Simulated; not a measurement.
# Polarisability and absorbance of two-dimensional TiSeS (model structure)

Aim: how much light one layer of TiSeS (model structure) absorbs, and at which energies. The structure is a model built here, which may or may not match a known phase.

Main program and level: unnamed code; DFT, PBE, plane-wave PAW, default files, scalar-relativistic, independent-particle optical response without local fields.

This is a report of a sequence of runs, with most program output left out.

## Step 1: Starting point

The cell holds 3 atoms: 1 Se, 1 Ti and 1 S. Cell: a = 3.551 Å, b = 3.551 Å, c = 29.611 Å, α = 90.0°, β = 90.0°, γ = 120.0°. The S of the upper face replaced by Se in a single layer of TiS2. Vacuum lies along c. The height across the vacuum is the one that the program set for its solve, not the one typed.

## Step 2: Relaxation

The structure was built or cut out here, so it is relaxed before any spectrum is computed.

This step: DFT, PBE, plane-wave PAW, default files, scalar-relativistic, relaxation.

File input.yaml:

```yaml
crystal:
  lattice:
    - [3.55073497, 0.0, 0.0]
    - [-1.77536749, 3.07502668, 0.0]
    - [0.0, 0.0, 18.80316428]
  atoms:
    - { symbol: Se, position: [0.66666667, 0.33333333, 0.57725939] }
    - { symbol: Ti, position: [0.0, 0.0, 0.50009571] }
    - { symbol: S, position: [0.33333333, 0.66666667, 0.42274061] }
  periodic: [true, true, false]
kpoints:
  mp_grid: { grid: [7, 7, 1] }
scf:
  occupations: { method: fermi_dirac, width: 0.05 }
hamiltonian:
  xc: pbe
  pseudopotentials: { kind: paw }
output:
  forces: true
  stress: true
relax:
  f_tol: 0.02
  max_steps: 50
  cell: {}
```

Started as:

```sh
$ dft run input.yaml --threads 4 --pin off --max-ram 8192MiB --backend cpu --events-out ev --progress --plain --runs-dir out
```

Wall time 21 s (4 threads of AMD EPYC 7R43, shared host); peak memory 0.63 GiB; 55 s of CPU time.

With the open boundary the program solves in a cell lengthened to 29.6 Å along the normal; volumes below are of that cell.

Relaxation path:

```tsv
step	energy less that of the first step (eV)	largest force component (eV/Å)	volume (Å³)
1	0.0000	1.7816	323.31
2	-0.1607	0.3001	312.36
3	-0.1638	0.2812	308.89
4	-0.1681	0.0238	308.78
5	-0.1682	0.0046	308.59
6*	-0.1680	0.0047	308.59
```

Relaxation steps marked * repeat the geometry before them on a plane-wave basis chosen anew for their cell, so energy and pressure can jump there.

The run keeps the 6 symmetry operations that it works with, so distortions that break them were not tested.

```tsv
cell as run	before	after	change
a (Å)	3.551	3.469	-2.3 %
b (Å)	3.551	3.469	-2.3 %
```

The atoms that moved most (Å, along periodic axes as changes of fractional coordinates times the final cell, across vacuum about the mean position):

```tsv
atom	dx	dy	dz	length
Ti2	0.000	0.000	-0.097	0.097
Se1	0.000	0.000	0.083	0.083
S3	0.000	0.000	0.014	0.014
```

The relaxed structure:

```cif
data_structure
_symmetry_space_group_name_H-M 'P 1'
_symmetry_Int_Tables_number 1
_cell_length_a 3.4690
_cell_length_b 3.4690
_cell_length_c 29.6109
_cell_angle_alpha 90.000
_cell_angle_beta 90.000
_cell_angle_gamma 120.000
_cell_volume 308.59
loop_
_atom_site_label
_atom_site_type_symbol
_atom_site_fract_x
_atom_site_fract_y
_atom_site_fract_z
_atom_site_occupancy
Se1 Se 0.66667 0.33333 0.36937 1
Ti2 Ti 0.00000 0.00000 0.31428 1
S3 S 0.33333 0.66667 0.26893 1
```

The relaxation ends with a largest force component of 0.0047 eV/Å.

## Step 3: Ground state and bands

First the ground state: is it a metal or has it a gap?

This step: DFT, PBE, plane-wave PAW, default files, scalar-relativistic, ground state.

File input.yaml:

```yaml
crystal:
  lattice:
    - [3.4689719767, 2.8e-09, 0.0]
    - [-1.7344859908, 3.0042178555, 0.0]
    - [0.0, 0.0, 29.6108840094]
  atoms:
    - { symbol: Se, position: [0.6666666667, 0.3333333333, 0.3693694669] }
    - { symbol: Ti, position: [0.0, 0.0, 0.3142761663] }
    - { symbol: S, position: [0.3333333333, 0.6666666667, 0.2689279564] }
  periodic: [true, true, false]
kpoints:
  mp_grid: { grid: [7, 7, 1] }
  band_path:
    path:
      - [0.0, 0.0, 0.0]
      - [0.5, 0.0, 0.0]
      - [0.33333333, 0.33333333, 0.0]
      - [0.0, 0.0, 0.0]
    npoints: 20
scf:
  occupations: { method: fermi_dirac, width: 0.05 }
  n_extra_bands: 7
hamiltonian:
  xc: pbe
  pseudopotentials: { kind: paw }
output:
  forces: true
  stress: true
  populations: true
  write_bands: true
  write_density: true
  write_potential: true
  elf: true
  volumetric_format: npy
```

Run time: 9.9 s. Hardware: 4 threads; peak memory 0.77 GiB; 37 s of CPU time.

This step gave:

```
free energy         : -8874.4653 eV
Fermi energy        : -5.442 eV
electrons           : 34
symmetry operations : 6
gap on the path     : 0 eV
```

There are states at the Fermi level within the smearing, so the occupations stay smeared and the carriers get a Drude term.

The electronic bands at the labelled points (eV, zero at the Fermi level; # counts the bands kept):

```tsv
point	#4	#5	#6	#7	#8	#9	#10	#11
Γ	-2.71	-1.59	0.33	0.33	0.41	0.41	0.98	3.50
halfway	-2.78	-2.63	-1.20	-0.94	0.32	1.41	1.53	2.72
M	-2.86	-2.74	-2.01	-1.16	0.01	1.37	1.73	3.40
halfway	-3.08	-2.76	-2.25	-2.07	0.66	1.43	1.59	2.85
K	-4.00	-2.77	-2.47	-2.35	1.08	1.36	1.50	2.84
halfway	-3.12	-2.62	-1.73	-1.18	0.67	1.19	1.69	2.66
Γ	-2.71	-1.59	0.33	0.33	0.41	0.41	0.98	3.50
```

Valence density in the ca plane at fractional y = 0.000, with atoms of Ti within 0.2 Å of it. It is the smooth field of the valence electrons, not physical close to the nuclei.

Values in units of 1e0 e/Å³, 5 rows by 16 columns, each cell a mean:
```
0.0 0.0 0.0 0.0 0.0 0.1 1.0 4.6 0.4 0.1 0.0 0.0 0.0 0.0 0.0 0.0
0.0 0.0 0.0 0.0 0.0 0.2 0.3 0.3 0.3 0.2 0.0 0.0 0.0 0.0 0.0 0.0
0.0 0.0 0.0 0.0 0.0 0.3 0.4 0.2 0.4 0.3 0.0 0.0 0.0 0.0 0.0 0.0
0.0 0.0 0.0 0.0 0.0 0.1 0.3 0.7 0.3 0.2 0.0 0.0 0.0 0.0 0.0 0.0
0.0 0.0 0.0 0.0 0.0 0.1 1.4 6.4 0.4 0.1 0.0 0.0 0.0 0.0 0.0 0.0
```
Atoms in or near the plane, at fractional coordinates: Ti at (0.31, 0.00).

ELF in the ca plane at fractional y = 0.000, with atoms of Ti within 0.2 Å of it. It is the smooth field of the valence electrons, not physical close to the nuclei.

Ten even steps from '0' (0.00) to '9' (0.79), each cell a mean:
```
00000000000000011166473121000000000000000000
00000000000001244226642354310000000000000000
00000000000013688741114788753100000000000000
00000000000136899974247899975210000000000000
00000000000147999985347899986310000000000000
00000000000025799962126888864200000000000000
00000000000002466422323676531000000000000000
00000000000000122147772232100000000000000000
00000000000000000163163011000000000000000000
```
Atoms in or near the plane, at fractional coordinates: Ti at (0.31, 0.00).

## Step 4: Spectrum

The spectrum is a sum over vertical transitions between filled and empty bands at the fixed density, so many empty bands are needed.

This step: DFT, PBE, plane-wave PAW, default files, scalar-relativistic, independent-particle optical response without local fields.

input.yaml, the sections that differ from step 3:

```yaml
kpoints:
  mp_grid: { grid: [10, 10, 1] }
scf:
  occupations: { method: fermi_dirac, width: 0.05 }
output:
  optics:
    e_range: [0, 15]
    de: 0.05
    sigma: 0.1
    drude_damping: 0.1
    nscf_kmesh: { grid: [27, 27, 1] }
    bands: { spectra_wanted_up_to: 15 }
# crystal, hamiltonian: as in step 3
```

Elapsed: 3.2 min, on 4 threads; peak memory 3.2 GiB.

This step gave:

```
strongest absorbance peak                           : 1.261 eV
peak absorbance                                     : 18.68 %
bands summed                                        : 80
spectra valid up to                                 : 22.50 eV
program's estimate of the k-sum error in Im epsilon : 0.09 %
electrons in the f-sum                              : 18.47
```

The absorbance of the free sheet, E ∥ x or y has structure finer than the step of the table below, so its rows give means over 0.5 eV, whole bins alone (the curve runs from 0.3 to 15 eV). Peaks (eV: height): 1.25: 18.6, 3.85: 16.5, 5.50: 10.9, 7.65: 8.44, 10.10: 15.8.

The absorbance of the free sheet, E ∥ x or y by photon energy; means over each step:

```tsv
photon energy (eV)	absorbance of the free sheet, E ∥ x or y (%)
1.0	8.36
1.5	9.70
2.0	3.74
2.5	5.85
3.0	6.05
3.5	8.76
4.0	13.8
4.5	13.0
5.0	9.61
5.5	8.34
6.0	5.60
6.5	3.88
7.0	3.35
7.5	6.51
8.0	6.22
8.5	8.19
9.0	11.0
9.5	11.2
10.0	13.6
10.5	13.0
11.0	10.7
11.5	9.74
12.0	9.09
12.5	9.39
13.0	7.58
13.5	7.79
14.0	6.53
14.5	5.20
```

The Im polarisability per area, E ∥ x or y has structure finer than the step of the table below, so its rows give means over 0.5 eV, whole bins alone (the curve runs from 0.3 to 15 eV). Peaks (eV: height): 1.25: 29.1, 3.85: 8.14.

The Im polarisability per area, E ∥ x or y by photon energy; means over each step:

```tsv
photon energy (eV)	Im polarisability per area, E ∥ x or y (Å)
1.0	14.1
1.5	12.4
2.0	3.07
2.5	3.89
3.0	3.38
3.5	4.33
4.0	6.38
4.5	5.28
5.0	3.41
5.5	2.62
6.0	1.56
6.5	0.980
7.0	0.776
7.5	1.46
8.0	1.31
8.5	1.65
9.0	2.15
9.5	2.10
10.0	2.48
10.5	2.26
11.0	1.72
11.5	1.48
12.0	1.31
12.5	1.31
13.0	0.995
13.5	0.987
14.0	0.788
14.5	0.597
```

Table of Re polarisability per area, E ∥ x or y by photon energy:

photon energy (eV), Re polarisability per area, E ∥ x or y (Å) and a bar from the least value:
```
      0.5        5.8 #####################
      1.0       11.6 ##############################
      1.5       -7.6 
      2.0       -0.5 ###########
      2.5        2.3 ################
      3.0        1.5 ##############
      3.5        1.9 ###############
      4.0       -0.8 ###########
      4.5       -1.1 ##########
      5.0       -2.8 ########
      5.5       -1.4 ##########
      6.0       -1.6 #########
      6.5       -0.8 ###########
      7.0        0.0 ############
      7.5        0.7 #############
      8.0        0.1 ############
      8.5        0.9 #############
      9.0        0.1 ############
      9.5       -0.1 ############
     10.0        0.2 ############
     10.5       -1.0 ##########
     11.0       -1.0 ##########
     11.5       -0.9 ##########
     12.0       -1.0 ##########
     12.5       -1.2 ##########
     13.0       -1.1 ##########
     13.5       -1.0 ##########
     14.0       -1.2 ##########
     14.5       -1.1 ##########
     15.0       -1.0 ##########
```

## Step 5: Summary of results

```json
{
 "gap on the path": "0 eV",
 "strongest absorbance peak": "1.26 eV",
 "peak absorbance": "18.7 %"
}
```

At this level (PBE, independent particles) the TiSeS sheet is metallic or nearly so and absorbs 4.1 % of green light at normal incidence. In the base run the highest peak of the absorbance, the carriers’ rise at the lowest energies apart, is 18.7 % of normally incident light, at 1.26 eV (E ∥ x, up to 15 eV). The carriers' damping of 0.1 eV is typed, not computed; it shapes the response at the lowest energies. The run has no spin polarisation; magnetic order or correlation, untested here, could change the spectrum. In the base run the cell is 29.6 Å high, and the in-plane polarisability is (ε − 1) times that height over 4π; a run in another cell uses its own height. The Fermi-Dirac width of 0.05 eV acts as an electron temperature of 580 K in the carriers' term.

[Logs are printed without paths, hosts, clocks, repeated set-up lines and the standing remarks that a program may print on its own settings, such as how far it seeks lower states.]

[Hosts, paths, dates, database ids (printed as entryN), source tags and the programs' standing remarks are cut or masked in the printed files.]
